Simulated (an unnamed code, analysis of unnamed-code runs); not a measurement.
# Sr_i (6-fold void) (+2) in a 56-atom cell of SrAl2S4 (Cccm), part 2 of 2

Aim: the structure, spin and electronic states of Sr_i (6-fold void) in SrAl2S4 (Cccm) with charge +2. The model is a cell of 56 host atoms with 1 Sr put in.

unnamed code; plane-wave PAW DFT, PBEsol; relaxation and single points of a defect supercell at fixed charge in a uniform background.

So far: Starting point; Geometry, PBEsol.

## Step 3: Single point on the relaxed structure

Level of this step: plane-wave PAW DFT, PBEsol; single point of a charged defect supercell on the structure relaxed with PBEsol (unnamed code).

This run also reports how far each state near the gap is spread.

Input file qp2.point/input.yaml:

```yaml
crystal:
  checkpoint: "../qp2.relax_smeared.run"
  host: checkpoint
total_charge: 2
basis:
  ecutwfc: 420
  xc_grid: 2
hamiltonian:
  xc: pbesol
kpoints:
  mp_grid: { grid: [1, 1, 1] }
scf:
  occupations: { method: fermi_dirac, width: 0.01 }
  max_iter: 80
output:
  forces: true
  eigenvalues: true
  charged_corrections:
    epsilon: [5.15, 4.65, 4.64]
    static_epsilon: [9.32, 8.46, 7.92]
    defect_position: [0.110877, 0.110877, 0.889123]
  eigenstates: { localisation: true }
  populations: true
  band_densities: [{ bands: [v1, v1] }, { bands: [c1, c1] }]
  write_density: true
  write_potential: true
  volumetric_format: npy
  elf: true
checkpoint:
  read: "../qp2.relax_smeared.run"
  write: "../qp2.point.run"
  compress: false
  write_wavefunctions: false
  write_every: 100000
```

The run is started by

```
$ dft run input.yaml --threads 4 --pin off --max-ram 7536MiB --backend cpu --events-out ev --progress --plain --runs-dir out
```

Numbers of over 12 decimals in the logs are rounded to 6 here.

Output:

```text
[...]
Warning: at least one further symmetry operation maps every atom of the structure, as the run holds it, onto an atom to within 2.14e-5 (fractional), and is not used: no operation is sought that the atoms, as the run holds them, miss by more than 2.00e-5, [...]
crystal.checkpoint: the structure is that of <dir>, a `relax` run, at its step 6: its result, under pbesol at a charge of 2 e; 57 atoms read, 0 with a starting moment; crystal.structure_sha256 for this input is
[...]
Crystal: 57 atoms, lattice volume = 1277.713 Å³
Basis set: ecut = 420 eV, 24919 PW (Γ), exchange–correlation on 200×162×160 points (8 copies of the dense FFT grid, shifted against one another)
Bands: 221, of which v1, the nominal top of the filled ones, is band 164 counted from 1 (163 counted from 0)
Symmetry: 1 space group operations
[...]
k-points: 1
[...]
SCF iter   1: F=—  HF=-68237.262217 eV  |F-HF|=—  |Δ(HF+E_count)|=         —  Δρ=1.43e-6  dr2=3.23e-8  ethr=3.12e-11  ⟨swp⟩=4.0  Hψ=537  notcnv=0
[...]
SCF iter   2: F=-68237.262217 eV  HF=-68237.262217 eV  |F-HF|=2.75e-8  |Δ(HF+E_count)|=   2.66e-8  Δρ=8.39e-7  dr2=1.19e-8  ethr=9.85e-12  ⟨swp⟩=8.0  Hψ=1279  notcnv=0
SCF 1 converged in 2 iterations: F = -68237.262217 eV  dr2 = 1.19e-8
[...]
SCF converged after 2 iterations
Free energy (F): -68237.262217 eV
[...]
Internal energy: -68237.262217 eV  (E = F + TS)
E sigma→0 (E₀):  -68237.262217 eV
Fermi energy:    6.323497 eV
[...]
--- Forces (eV/Å), atoms counted from 1 ---
  atom   1  Sr     0.00003695    -0.00050224     0.00021158
  atom   2  Sr    -0.00137882     0.00009101    -0.00014923
  [... 6 atoms left out ...]
  atom   9  Al    -0.00058545     0.00003011    -0.00122900
  [... 17 atoms left out ...]
  atom  27  S     -0.00017509    -0.00042882    -0.00032327
  [... 2 atoms left out ...]
  atom  30  S      0.00016928     0.00036802    -0.00037802
  [... 3 atoms left out ...]
  atom  34  S      0.00049619    -0.00060281     0.00035438
  [... 3 atoms left out ...]
  atom  38  S     -0.00033991     0.00061992     0.00047286
  [... 3 atoms left out ...]
  atom  42  S      0.00004100    -0.00065886    -0.00042080
  [... 1 atom left out ...]
  atom  44  S      0.00035307     0.00065858    -0.00030519
  atom  45  S      0.00023603    -0.00070943     0.00057524
  atom  46  S     -0.00023325     0.00071983     0.00095264
  [... 10 atoms left out ...]
  atom  57  Sr     0.00028128    -0.00001805    -0.00002979
  max |Σ_I F_I| component: 1.42e-5 eV/Å
[...]
F Makov-Payne    = n/a  (the rows are of the electrons' constant alone; dft place-levels tells what screens the charge)
[...]
--- Band table (eV) ---
[...]
--- Löwdin populations: 57 sites ---
  site symbol       q [e]
     0     Sr      8.3034
     1     Sr      8.3188
  [... 6 atoms left out ...]
     8     Al      2.4743
  [... 17 atoms left out ...]
    26      S      6.5928
  [... 2 atoms left out ...]
    29      S      6.5928
  [... 3 atoms left out ...]
    33      S      6.5928
  [... 3 atoms left out ...]
    37      S      6.5928
  [... 3 atoms left out ...]
    41      S      6.5924
  [... 1 atom left out ...]
    43      S      6.5924
    44      S      6.5924
    45      S      6.5923
  [... 10 atoms left out ...]
    56     Sr      8.3485
  spilling = 0.012348 (of n_electrons = 328.000000)
--- Band densities, each state counted as filled ---
  window                                       electrons  max residual (eV)  cut levels
  bands: [v1, v1]                               2.000000             1.1e-9           0
  bands: [c1, c1]                               2.000000             4.2e-5           0
```

It took 6.1 s on 4 threads of Arm Neoverse V2, shared host; peak memory 1.3 GiB; 22 s of CPU time.

From eigenstates.tsv, first k-point; energies on the run's zero. The participation number counts the atoms that a state is spread over, of 57; bands count from 0.

| spin | band | energy (eV) | occupation | participation | largest share on | share |
| --- | --- | --- | --- | --- | --- | --- |
| both | 158 | 4.516 | 2.00 | 41.4 | S49 | 0.03 |
| both | 159 | 4.580 | 2.00 | 37.0 | S49 | 0.04 |
| both | 160 | 4.643 | 2.00 | 36.3 | S28 | 0.04 |
| both | 161 | 4.690 | 2.00 | 37.4 | S49 | 0.04 |
| both | 162 | 4.717 | 2.00 | 37.3 | S28 | 0.04 |
| both | 163 | 4.720 | 2.00 | 37.6 | S36 | 0.03 |
| both | 164 | 7.921 | 0.00 | 10.1 | Sr57 | 0.21 |
| both | 165 | 8.663 | 0.00 | 40.7 | Sr6 | 0.06 |
| both | 166 | 8.732 | 0.00 | 53.5 | Sr57 | 0.03 |
| both | 167 | 8.862 | 0.00 | 41.5 | Sr5 | 0.06 |
| both | 168 | 8.929 | 0.00 | 46.3 | Sr57 | 0.03 |

Under PBEsol at the zone centre alone, the highest filled state is spread over 38 of 57 atoms, and the lowest empty one, 3.20 eV above it, is spread over 10 of 57 atoms.

Valence electrons by atom (Löwdin), nearest atoms first, with the excess over far atoms of the same element, which can also hold differences between inequivalent host sites (the log counts sites from 0):

| atom | distance from the centre (Å) | electrons | excess |
| --- | --- | --- | --- |
| Sr57 | 0.29 | 8.348 | 0.047 |
| S30 | 2.86 | 6.593 | 0.039 |
| S27 | 2.86 | 6.593 | 0.039 |
| S45 | 2.97 | 6.592 | 0.039 |
| S46 | 2.97 | 6.592 | 0.039 |
| S42 | 3.13 | 6.592 | 0.039 |
| S44 | 3.14 | 6.592 | 0.039 |
| S34 | 3.32 | 6.593 | 0.039 |

Smooth density of the highest filled band in the ac plane at fractional y = 0.111, through the centre, with atoms of Sr and Al and S within 0.45 Å of it.

Ten steps, logarithmic in the rise over the least value, from '0' (0.00 × 1e-2 Å⁻³) to '9' (2.98 × 1e-2 Å⁻³), each cell a mean:
```
00000000000002455310000000000000001332100
00000000000000234421000000000000000122100
00000000000000001110000000000000000000000
11000110000011110112211000220000000000111
33210011000001111134444310121000000000123
34321000000000000013566532000000000000002
23321000000122100000245643110000012100001
46775200111035542001356532111111035542002
36898741023326886420368997410123326776410
03688753013565699752146898741024554798641
10245653102467668874113577652002466478763
20012332100256754665301244432100246535654
20000000000024564133320022110000013442133
00000000000001344201221100000000001232100
00000000000000001100122210012210001000100
00000000000000000000123331011221000001110
01210000000000002331145543111000000002332
32443100001110002355347765301111100002455
75576531012344310257766897530123443201357
88578753102567652136898699752013566641146
68747864200478986413689757764101478875214
35643664310147999631257763443200157997521
02331123210012478752013443111100002577631
00111000000013443432100222100000012223321
```
Columns run along a (14.7 Å), rows up along c (11.9 Å). Atoms in or near the plane, at fractional coordinates: Sr at (0.62, 0.37), Sr at (0.63, 0.87), Al at (0.88, 0.38), Al at (0.88, 0.88), Al at (0.37, 0.37), Al at (0.37, 0.87), S at (0.34, 0.07), S at (0.34, 0.58), S at (0.08, 0.16), S at (0.09, 0.67), S at (0.58, 0.17), S at (0.58, 0.67), Sr at (0.12, 0.88).

Smooth density of the lowest empty band in the ac plane at fractional y = 0.111, through the centre, with atoms of Sr and Al and S within 0.45 Å of it.

Ten steps, logarithmic in the rise over the least value, from '0' (0.00 × 1e-2 Å⁻³) to '9' (3.59 × 1e-2 Å⁻³), each cell a mean:
```
34444443332100011000000000001235665412444
56888887543310133321000000111124555411344
56899899865432123553211110011112454221244
45678568865443212344321110000011245433123
34333367543333210123210000000000124555421
13320367763112211000000000000000012355553
53331146765310111112343321000001000134555
66422024565420011112455332000001221013455
55412201233310121001234421000000234311234
33310210001011232100001210001110024531023
22210000000024554200000001122232211343101
11111000000124555310000012233344432012100
01111100000012343210000001233444554310000
00111111111001122100000121023344553211000
00011111222332100000000023211223333100000
00011112223345421000000001221011111000000
00001112223345554320000001000000000001222
32000111122334555432000001221100000001334
55310000111223344432002200123221000001134
45431000000012233322002320123333100000012
01223210000110011111002431013344430111000
11001211001234210000001232012345553132101
23210011111124432200000011002345555224310
12221011211001222210000000001245665313431
```
Columns run along a (14.7 Å), rows up along c (11.9 Å). Atoms in or near the plane, at fractional coordinates: Sr at (0.62, 0.37), Sr at (0.63, 0.87), Al at (0.88, 0.38), Al at (0.88, 0.88), Al at (0.37, 0.37), Al at (0.37, 0.87), S at (0.34, 0.07), S at (0.34, 0.58), S at (0.08, 0.16), S at (0.09, 0.67), S at (0.58, 0.17), S at (0.58, 0.67), Sr at (0.12, 0.88).

ELF in the ac plane at fractional y = 0.111, through the centre, with atoms of Sr and Al and S within 0.45 Å of it. It is the smooth field of the valence electrons, not physical close to the nuclei.

Ten even steps from '0' (0.00) to '9' (0.91), each cell a mean:
```
02676410000124799987214775200001124799873
02898873001221247875215998861001210136652
01596268401232000232102883487201231000232
31168548830133200034310387469610122100255
87424899950012211278875226899830001111589
99974246530000112489999852356510000012589
97689620012343100258987898300012442100258
88448962026898741026884279840037998631026
69988995126999997302688669973037999996202
26899996203798789841158999984015899899730
01478875101588758984002578873002589889972
10013431000258988996101112331000268999985
20000000000125899986114775200001125899875
10000000001221257764115998851001210147753
00000000001232001232103883487201231000231
21000000000133100144311387469610122100244
86421000000012210389875226999820011112599
99875200000000112589999852367510000012689
97799720024542100268986898310002332000368
85259961026898741026884279841025898630137
88758994115899997312688779973016899985114
47999996203799889851158999984003799999621
01468875101479867995102578863001479989962
00112332000158988997200112321000258999973
```
Columns run along a (14.7 Å), rows up along c (11.9 Å). Atoms in or near the plane, at fractional coordinates: Sr at (0.62, 0.37), Sr at (0.63, 0.87), Al at (0.88, 0.38), Al at (0.88, 0.88), Al at (0.37, 0.37), Al at (0.37, 0.87), S at (0.34, 0.07), S at (0.34, 0.58), S at (0.08, 0.16), S at (0.09, 0.67), S at (0.58, 0.17), S at (0.58, 0.67), Sr at (0.12, 0.88).

From the caveats of place-levels on the PBEsol run of this state at the zone centre alone, each cut to its opening words:

- charge +2: it parts from the run at its places by a charge that spreads by about 4 Å along one vector (1.6 Å or more is wide), by its potential at epsilon [5.15, 4.65, [...]
- charge +2: its only k-point is the zone centre, where a defect's energies can be off by tenths of an eV or more
- charge +2: its displacements don't fall off away from the defect: farther atoms stand 0.071 Å off the host's places

## Step 4: Summary of results

| Item | Value |
| --- | --- |
| charge | +2 |
| total moment | none, the run has no spin polarisation |
| energy gained in the first finished relaxation of this state as set up | 2.32 eV, from the start as set up |
| largest displacement from the places given at the start | 0.57 Å |
| neighbours of Sr57 | S 3.04, S 3.04, S 3.04, S 3.04, S 3.09, S 3.09, S 3.09, S 3.09 Å |
| highest filled state at the first k-point | spread over 38 of 57 atoms |
| lowest empty state at the first k-point | 3.20 eV above it, spread over 10 of 57 atoms |

In words: At charge +2 the cell relaxes by 2.32 eV from its start (a figure that depends in part on that start) in its first finished relaxation; after the last one (PBEsol) atoms stand up to 0.57 Å from the places given at the start; at the first k-point the highest filled state is spread over 38 of 57 atoms and the lowest empty one lies 3.20 eV above it. place-levels (PBEsol) holds charge +2 at 0 μB, and puts (+2/+1) at 2.49 eV above the valence top, with a gap of 3.80 eV. The energy fell by 2.317 eV from the randomly displaced start; against the sites as typed, Sr3 ends farthest off, by 0.57 Å, once the mean shift is taken out. Against a neutral run at the same places, place-levels reads the difference in charge as wide (3.99 Å where it is widest against the cell, wide from 1.60 Å); the carrier so read can be that of either run. What this leaves open: sampling at the zone centre alone can move energies of charged and open-shell states by tenths of an eV or more in cells of this size; PBEsol makes the gap too small and tends to spread out bound carriers.

[Logs are printed without paths, hosts, clocks, repeated set-up lines and the standing remarks that a program may print on its own settings, such as how far it seeks lower states.]

[Hosts, paths, dates, database ids (printed as entryN), source tags and the programs' standing remarks are cut or masked in the printed files.]

[A defect's name tells the site on which it was built; relaxed atoms can leave that site.]

[For some hosts the program warned that the k-mesh of the response run may be too coarse for force constants and the static dielectric constant; such warnings are not shown here.]
